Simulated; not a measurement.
## KAgF3 (Cmmm): how robust is the cRPA U?

Aim: hold the target of a cRPA run on KAgF3 (Cmmm) and move one thing at a time.

Main program and level: unnamed code; constrained RPA on LDA, plane waves, PAW.

## Step 1: Starting point

It takes space group Cmmm (No. 65, orthorhombic). The conventional cell has a = 6.186 Å, b = 6.270 Å, c = 4.150 Å, α = 90.00°, β = 90.00°, γ = 90.00°. Nearest to K lie 12 F at 3.03 to 3.13 Å. Nearest to Ag lie 6 F at 2.08 to 2.20 Å. Nearest to F lie 2 Ag at 2.20 Å and 4 K at 3.03 Å. Nearest to F lie 2 Ag at 2.08 Å and 4 K at 3.09 to 3.13 Å. Farther neighbours and most contacts between anions are not listed.

The cell and positions come from the Crystallography Open Database and are kept as given unless a step says otherwise. The default PAW set here is soft_2. Its files were made with PBE.

## Step 2: Base: Ag d + anion p, bands v14 to v1, 4×4×4 mesh, medium accuracy

Constrained RPA screens the interaction with every transition except those inside the target bands, which a later many-body model would treat itself.

input.yaml

```yaml
crystal:
  lattice:
    - [0.0, 0.02969848, -4.40386103]
    - [0.0, -4.40386103, 0.02969848]
    - [-4.15, 0.0, 0.0]
  atoms:
    - { symbol: K, position: [0.0, 0.0, 0.5] }
    - { symbol: Ag, position: [0.5, 0.5, 0.0] }
    - { symbol: F, position: [0.5, 0.0, 0.0] }
    - { symbol: F, position: [0.0, 0.5, 0.0] }
    - { symbol: F, position: [0.5, 0.5, 0.5] }
kpoints:
  mp_grid: { grid: [8, 8, 8] }
hamiltonian:
  xc: lda
scf:
  occupations: { method: gaussian, width: 0.08 }
  n_extra_bands: 19
  max_iter: 150
output:
  crpa:
    kmesh: [4, 4, 4]
    target_bands: [v14, v1]
    projections: [{ species: Ag, l: d, shell: 4 }, { species: F, l: p, shell: 2 }]
  local_orbitals:
    kmesh: [8, 8, 8]
    orbitals: [{ species: Ag, l: d, shell: 4 }, { species: F, l: p, shell: 2 }]
    window: { bands: [v14, v1] }
    seedname: lo
```

Started as:

```console
$ dft run input.yaml --threads 4 --pin off --max-ram 9216MiB --backend cpu --events-out ev --progress --plain --runs-dir out
```

Numbers of over 12 decimals in the logs are rounded to 6 here.

What it wrote:

```text
scf.n_extra_bands = 19 over 25 filled bands (N_el = 49.0): the run solves 44 bands
Engine: dft, aarch64-unknown-linux-gnu
Pseudopotentials: kind: paw
Pseudopotential: K, paw, valence charge 9, recommended cutoff 420 eV (normal), K.paw
Pseudopotential: Ag, paw, valence charge 19, recommended cutoff 420 eV (normal), Ag.paw
Pseudopotential: F, paw, valence charge 7, recommended cutoff 420 eV (normal), F.paw
Functional definition: SPW92
  exchange = slater_x
  correlation = pw_c
Crystal: 5 atoms, lattice volume = 80.481 Å³
Basis set: ecut = 420 eV, 1585 PW (Γ)
Bands: 44, of which v1, the nominal top of the filled ones, is band 25 counted from 1 (24 counted from 0)
Symmetry: 8 space group operations
Space group: Cmmm (ITA 65), of the structure as read, at distance tolerance 4.3e-5 Å
k-points: 105 of 512
Non-local potential: K, projectors of the file, l = 0: 3, l = 1: 2, l = 2: 2
Non-local potential: Ag, projectors of the file, l = 0: 3, l = 1: 2, l = 2: 2, l = 3: 1
Non-local potential: F, projectors of the file, l = 0: 2, l = 1: 2, l = 2: 1
PAW form: soft (Blöchl's): semilocal exchange-correlation on the pseudo side does not see the compensation charge
PAW frozen core: K, regenerated for the run's functional, and the local potential with it (the file was generated under x = pbe(κ = 0.804, μ = 0.219515), c = pbe(β = 0.066725))
PAW frozen core: Ag, regenerated for the run's functional, and the local potential with it (the file was generated under x = pbe(κ = 0.804, μ = 0.219515), c = pbe(β = 0.066725))
PAW frozen core: F, regenerated for the run's functional, and the local potential with it (the file was generated under x = pbe(κ = 0.804, μ = 0.219515), c = pbe(β = 0.066725))
PAW one-centre angular grid: K, 110 points (default); XC on 64 Gauss nodes
PAW one-centre angular grid: Ag, 590 points (default); XC on 64 Gauss nodes
PAW one-centre angular grid: F, 110 points (default); XC on 64 Gauss nodes
Initial density: superposition of atomic densities (neutral atoms: chi_scale 0, normalization atom), corrected by the library's trained network
Initial wavefunctions: pseudopotential atomic-orbital guess
Functional: x = slater, c = lda
SCF iter   1: F=—  HF=-11336.434690 eV  |F-HF|=—  |Δ(HF+E_count)|=         —  Δρ=1.85e-2  dr2=1.95e-1  ethr=1.77e-3  ⟨swp⟩=5.7  Hψ=20674  notcnv=0  defer=736
preconditioner: auto → LDOS  [insulator: Δε(μ)=0.128 eV  Ē_g=21.020 eV  σ=0.080 eV  W_gap=0.53  n_scr=18 (ndim 8)  ℏωp=26.5 eV  f_vac=0.142  D(μ)=1.83/eV (n_scr^D=8)  ε∞_Penn≈2.6  β→1.0]
SCF iter   2: F=—  HF=-11336.468477 eV  |F-HF|=—  |Δ(HF+E_count)|=   3.38e-2  Δρ=2.47e-2  dr2=2.82e-1  ethr=3.97e-4  ⟨swp⟩=2.0  Hψ=8671  notcnv=0  defer=1306
[...]
Harris-Foulkes:  -11336.373353 eV  (|F-HF|=4.87e-8)
Internal energy: -11336.367763 eV  (E = F + TS)
E sigma→0 (E₀):  -11336.370558 eV
Entropy (-TS):   -0.005590 eV (-1.118 meV/atom)
Fermi energy:    4.984045 eV
--- Per-component energies (eV) ---
  E_band       = -611.857369
  E_kinetic    = 1389.928311
  E_local      = -5840.784575  (includes V_loc(G=0)·N_el)
  E_nonlocal   = 331.499277
  E_hartree    = 2423.504863
  E_xc         = -547.681650
  E_vxc        = -697.157227  (∫ρ·V_xc dr)
  E_paw        = -5074.138999  (= ΣΔE_a)
  E_vpaw       = -642.356932  (= ΣTr[D̂ρ^β])
  E_aug_tail   = 0.006203  (compensation charges beyond the density's cutoff)
  E_ewald      = -4020.023255
  E_core_change = 1.322063  (= ΣΔE_core)
  E_smearing   = -0.005590  (= −TS)
  E_closure    = -0.000000  (closes the sum)
  Σ components = -11336.373353   (vs F -11336.373353, Δ=0.00e0)
--- Band table (eV; the first three rows and the last of 105) ---
  k-point 0: bands = [... 21 lower, 2.0643, 2.0874, 2.5560, 2.5819, 7.6725, 11.9820, 12.1729, 13.5823, ... 15 higher]
  k-point 1: bands = [... 21 lower, 2.3970, 2.4029, 2.5571, 3.0799, 7.9587, 12.1131, 12.2908, 13.5846, ... 15 higher]
  k-point 2: bands = [... 21 lower, 2.5593, 2.8667, 2.8726, 3.7632, 8.7432, 12.2412, 12.5853, 13.7744, ... 15 higher]
  k-point 104: bands = [... 21 lower, 3.5346, 3.5411, 5.5303, 5.9795, 11.8387, 11.8983, 11.9127, 13.9493, ... 15 higher]
--- cRPA (band scheme, projected local orbitals): target bands 12..25 (1-based), 14 Wannier function(s), 4×4×4 mesh, 50 bands' worth read of 55 solved, ecut_chi 136.0 eV, v(q+G=0) probe_charge, pair densities all_electron ---
  χ-basis size per q: N_G = 279..296
  window electrons = 27.0000, filled by tetrahedron_uncorrected; constrained ε̄⁻¹(q = 0, 0) head = 0.459392; min gauge Gram eig = 0.7857
  Kanamori averages over each shell's own Wannier functions (sites counted from 0, functions from 1):
  Each shell's averages of U are screened by what lies outside the whole window alone: parameters of one model of all the shells.
    Site 1, 4D, 5 of 5 d orbitals (Wannier functions 1, 2, 3, 4, 5; wannier90's mr 1, 2, 3, 4, 5):
      screened: U = 9.2237 eV, U' = 8.0397 eV, J = 0.5893 eV
      screened, to within: U = 2.4e-2 eV, U' = 2.4e-2 eV, J = 8.1e-4 eV
      bare: V = 19.4567 eV, V' = 17.9449 eV, J = 0.7515 eV
    Site 2, 2P, 3 of 3 p orbitals (Wannier functions 6, 7, 8; wannier90's mr 1, 2, 3):
      screened: U = 9.6127 eV, U' = 7.9004 eV, J = 0.8491 eV
      screened, to within: U = 2.3e-2 eV, U' = 2.3e-2 eV, J = 1.2e-3 eV
      bare: V = 22.2933 eV, V' = 20.1539 eV, J = 1.0627 eV
    Site 3, 2P, 3 of 3 p orbitals (Wannier functions 9, 10, 11; wannier90's mr 1, 2, 3):
      screened: U = 9.6127 eV, U' = 7.9004 eV, J = 0.8491 eV
      screened, to within: U = 2.3e-2 eV, U' = 2.3e-2 eV, J = 1.2e-3 eV
      bare: V = 22.2933 eV, V' = 20.1539 eV, J = 1.0627 eV
    Site 4, 2P, 3 of 3 p orbitals (Wannier functions 12, 13, 14; wannier90's mr 1, 2, 3):
      screened: U = 9.7618 eV, U' = 8.0315 eV, J = 0.8573 eV
      screened, to within: U = 2.2e-2 eV, U' = 2.2e-2 eV, J = 1.3e-3 eV
      bare: V = 22.4412 eV, V' = 20.2813 eV, J = 1.0721 eV
  Hermiticity witness max|P − P†| over intra, direct and exchange elements: 7.11e-15 eV (screened), 3.55e-15 eV (bare)
  Reality witness max|Im| over intra, direct and exchange elements: 6.26e-10 eV (screened), 1.25e-9 eV (bare)
[key lines of the parts left out:]
SCF converged after 8 iterations
Free energy (F): -11336.373353 eV
```

It took 24 min on 4 threads of Arm Neoverse N1, shared host; peak memory 0.77 GiB.

Numbers from this step:

```yaml
u: 9.224 eV
u_prime_inter_orbital: 8.040 eV
j: 0.5893 eV
bare_v: 19.46 eV
bare_j: 0.7515 eV
stated_bound_on_u: 0.02365 eV
u_over_bare_v: 0.4741
electrons_in_the_window: 27.00
head_of_the_constrained_inverse_dielectric_matrix: 0.4594
least_eigenvalue_of_the_projection_s_overlap: 0.7857
target_functions: 14
bands_in_the_sums: 50
r_m_s_miss_of_the_model_bands: 5.52e-5 eV
width_of_the_target_bands: 7.994 eV
weight_of_the_projected_orbitals_in_the_window: 0.9747
```

On the Ag d shell, screening brings the on-site interaction from 19.5 eV down to U = 9.22 eV.

## Step 3: Changed: 2×2×4 mesh

input.yaml, the sections that differ from step 2:

```yaml
output:
  crpa:
    kmesh: [2, 2, 4]
    target_bands: [v14, v1]
    projections: [{ species: Ag, l: d, shell: 4 }, { species: F, l: p, shell: 2 }]
# crystal, kpoints, hamiltonian, scf: as in step 2
```

What it wrote:

```text
[...]
Crystal: 5 atoms, lattice volume = 80.481 Å³
Basis set: ecut = 420 eV, 1585 PW (Γ)
Bands: 44, of which v1, the nominal top of the filled ones, is band 25 counted from 1 (24 counted from 0)
[... 1 set-up line as in the run before ...]
[...]
k-points: 105 of 512
[...]
SCF iter   1: F=—  HF=-11336.434690 eV  |F-HF|=—  |Δ(HF+E_count)|=         —  Δρ=1.85e-2  dr2=1.95e-1  ethr=1.77e-3  ⟨swp⟩=5.7  Hψ=20674  notcnv=0  defer=736
[...]
SCF iter   8: F=-11336.373353 eV  HF=-11336.373353 eV  |F-HF|=4.87e-8  |Δ(HF+E_count)|=   2.33e-7  Δρ=9.56e-6  dr2=6.05e-8  ethr=2.04e-10  ⟨swp⟩=9.7  Hψ=24156  notcnv=0
SCF 1 converged in 8 iterations: F = -11336.373353 eV  dr2 = 6.05e-8
[...]
NSCF: frozen V_eff on 9 k-points
[...]
cRPA screening: q 1/16
cRPA screening: q 2/16
cRPA screening: q 4/16 (q-point 3)
cRPA screening: q 5/16
cRPA screening: q 7/16 (q-point 6)
[...]
χ-basis size per q: N_G = 279..296
[...]
screened: U = 9.2861 eV, U' = 8.1032 eV, J = 0.5887 eV
      screened, to within: U = 3.8e-2 eV, U' = 3.8e-2 eV, J = 8.3e-4 eV
      bare: V = 19.4693 eV, V' = 17.9587 eV, J = 0.7510 eV
    Site 2, 2P, 3 of 3 p orbitals (Wannier functions 6, 7, 8; wannier90's mr 1, 2, 3):
      screened: U = 9.7539 eV, U' = 8.0407 eV, J = 0.8486 eV
      screened, to within: U = 3.1e-2 eV, U' = 3.1e-2 eV, J = 1.3e-3 eV
      bare: V = 22.3090 eV, V' = 20.1697 eV, J = 1.0618 eV
    Site 3, 2P, 3 of 3 p orbitals (Wannier functions 9, 10, 11; wannier90's mr 1, 2, 3):
      screened: U = 9.7539 eV, U' = 8.0407 eV, J = 0.8486 eV
      screened, to within: U = 3.1e-2 eV, U' = 3.1e-2 eV, J = 1.3e-3 eV
      bare: V = 22.3090 eV, V' = 20.1697 eV, J = 1.0618 eV
    Site 4, 2P, 3 of 3 p orbitals (Wannier functions 12, 13, 14; wannier90's mr 1, 2, 3):
      screened: U = 9.7910 eV, U' = 8.0595 eV, J = 0.8579 eV
      screened, to within: U = 3.3e-2 eV, U' = 3.3e-2 eV, J = 1.3e-3 eV
      bare: V = 22.4719 eV, V' = 20.3108 eV, J = 1.0727 eV
[...]
[key lines of the parts left out:]
SCF converged after 8 iterations
Free energy (F): -11336.373353 eV
Fermi energy:    4.984045 eV
```

Wall time 2.4 min (4 threads); peak memory 0.67 GiB; 9.1 min of CPU time.

Numbers from this step:

| Item | Value |
| --- | --- |
| U | 9.286 eV |
| U prime (inter-orbital) | 8.103 eV |
| J | 0.5887 eV |
| bare V | 19.47 eV |
| bare J | 0.7510 eV |
| stated bound on U | 0.03712 eV |
| U over bare V | 0.4770 |
| electrons in the window | 27.00 |
| head of the constrained inverse dielectric matrix | 0.4723 |
| least eigenvalue of the projection's overlap | 0.7857 |
| target functions | 14 |
| bands in the sums | 50 |
| width of the target bands | 7.994 eV |
| weight of the projected orbitals in the window | 0.9747 |

On the Ag d shell, screening brings the on-site interaction from 19.5 eV down to U = 9.29 eV.

## Step 4: Changed: 2×2×2 mesh

input.yaml: that of step 3 with these lines changed.

```diff
@@ -21,3 +21,3 @@
   crpa:
-    kmesh: [2, 2, 4]
+    kmesh: [2, 2, 2]
     target_bands: [v14, v1]
```

What it wrote:

```text
[...]
Crystal: 5 atoms, lattice volume = 80.481 Å³
Basis set: ecut = 420 eV, 1585 PW (Γ)
Bands: 44, of which v1, the nominal top of the filled ones, is band 25 counted from 1 (24 counted from 0)
[... 1 set-up line as in the run before ...]
[...]
k-points: 105 of 512
[...]
screened: U = 9.7460 eV, U' = 8.0316 eV, J = 0.8492 eV
      screened, to within: U = 2.9e-2 eV, U' = 2.9e-2 eV, J = 1.3e-3 eV
      bare: V = 22.3496 eV, V' = 20.2090 eV, J = 1.0624 eV
    Site 4, 2P, 3 of 3 p orbitals (Wannier functions 12, 13, 14; wannier90's mr 1, 2, 3):
      screened: U = 9.9432 eV, U' = 8.2101 eV, J = 0.8574 eV
      screened, to within: U = 2.7e-2 eV, U' = 2.7e-2 eV, J = 1.4e-3 eV
      bare: V = 22.4934 eV, V' = 20.3322 eV, J = 1.0715 eV
[...]
[key lines of the parts left out:]
SCF converged after 8 iterations
Free energy (F): -11336.373353 eV
Fermi energy:    4.984045 eV
```

Wall time 60 s (4 threads); peak memory 0.66 GiB; 3.7 min of CPU time.

This step gave:

```
U                                                 : 9.310 eV
U prime (inter-orbital)                           : 8.128 eV
J                                                 : 0.5885 eV
bare V                                            : 19.49 eV
bare J                                            : 0.7506 eV
stated bound on U                                 : 0.03225 eV
U over bare V                                     : 0.4776
electrons in the window                           : 27.00
head of the constrained inverse dielectric matrix : 0.4733
least eigenvalue of the projection's overlap      : 0.7857
target functions                                  : 14
bands in the sums                                 : 50
width of the target bands                         : 7.994 eV
weight of the projected orbitals in the window    : 0.9747
```

On the Ag d shell, screening brings the on-site interaction from 19.5 eV down to U = 9.31 eV.

## Step 5: Changed: one k-point

input.yaml: that of step 4 with these lines changed.

```diff
@@ -21,3 +21,3 @@
   crpa:
-    kmesh: [2, 2, 2]
+    kmesh: [1, 1, 1]
     target_bands: [v14, v1]
```

What it wrote:

```text
[...]
Crystal: 5 atoms, lattice volume = 80.481 Å³
Basis set: ecut = 420 eV, 1585 PW (Γ)
Bands: 44, of which v1, the nominal top of the filled ones, is band 25 counted from 1 (24 counted from 0)
[... 1 set-up line as in the run before ...]
[...]
k-points: 105 of 512
[...]
screened: U = 9.5073 eV, U' = 7.7221 eV, J = 0.8842 eV
      screened, to within: U = 2.2e-2 eV, U' = 2.2e-2 eV, J = 1.7e-3 eV
      bare: V = 23.2084 eV, V' = 21.0014 eV, J = 1.0904 eV
    Site 4, 2P, 3 of 3 p orbitals (Wannier functions 12, 13, 14; wannier90's mr 1, 2, 3):
      screened: U = 9.6801 eV, U' = 7.8869 eV, J = 0.8936 eV
      screened, to within: U = 2.3e-2 eV, U' = 2.3e-2 eV, J = 1.7e-3 eV
      bare: V = 23.3323 eV, V' = 21.1146 eV, J = 1.1008 eV
[...]
[key lines of the parts left out:]
SCF converged after 8 iterations
Free energy (F): -11336.373353 eV
Fermi energy:    4.984045 eV
```

It took 13 s on 4 threads; peak memory 0.62 GiB.

The run ended normally, though the input holds a fault or crude settings.

The fault put into this input: one k-point. It printed U = 8.51 eV, which is no property of the model meant.

## Step 6: Side by side

Times are wall times on 4 threads of Arm Neoverse N1, shared host, good to a factor of about two.

| run | bare V (eV) | U (eV) | J (eV) | bound on U (eV) | width (eV) | time |
| --- | --- | --- | --- | --- | --- | --- |
| target window | 19.46 | 9.224 | 0.589 | 0.0237 | 7.99 | 24 min |
| 2×2×4 mesh | 19.47 | 9.286 | 0.589 | 0.0371 | 7.99 | 2.4 min |
| 2×2×2 mesh | 19.49 | 9.310 | 0.588 | 0.0323 | 7.99 | 60 s |

## Step 7: Outcome

* target window: U 9.22 eV, J 0.59 eV
* 2×2×4 mesh: U 9.29 eV, J 0.59 eV
* 2×2×2 mesh: U 9.31 eV, J 0.59 eV

In words: 2×2×4 mesh moves U by +0.06 eV at 0.098 times the time. 2×2×2 mesh moves U by +0.09 eV at 0.041 times the time. The printed bound covers the solver alone, not the mesh, and no denser mesh than the base was run. The parent state is non-magnetic and the interaction static (zero frequency); U depends on the window and the orbitals, so it belongs to this model alone. A window that holds the anion p bands defines a model with explicit ligands; its U belongs to that model and is not the U of DFT+U.

[Paths, hosts, dates, memory and timing lines, banners, echoed tables and standing remarks are left out of the program output.]

[Logs are printed without paths, hosts, clocks, repeated set-up lines and the standing remarks that a program may print on its own settings, such as how far it seeks lower states.]

[Runs of the session that timed out or met a known fault of the program may be left out.]

[Hosts, paths, dates, database ids (printed as entryN), source tags and the programs' standing remarks are cut or masked in the printed files.]
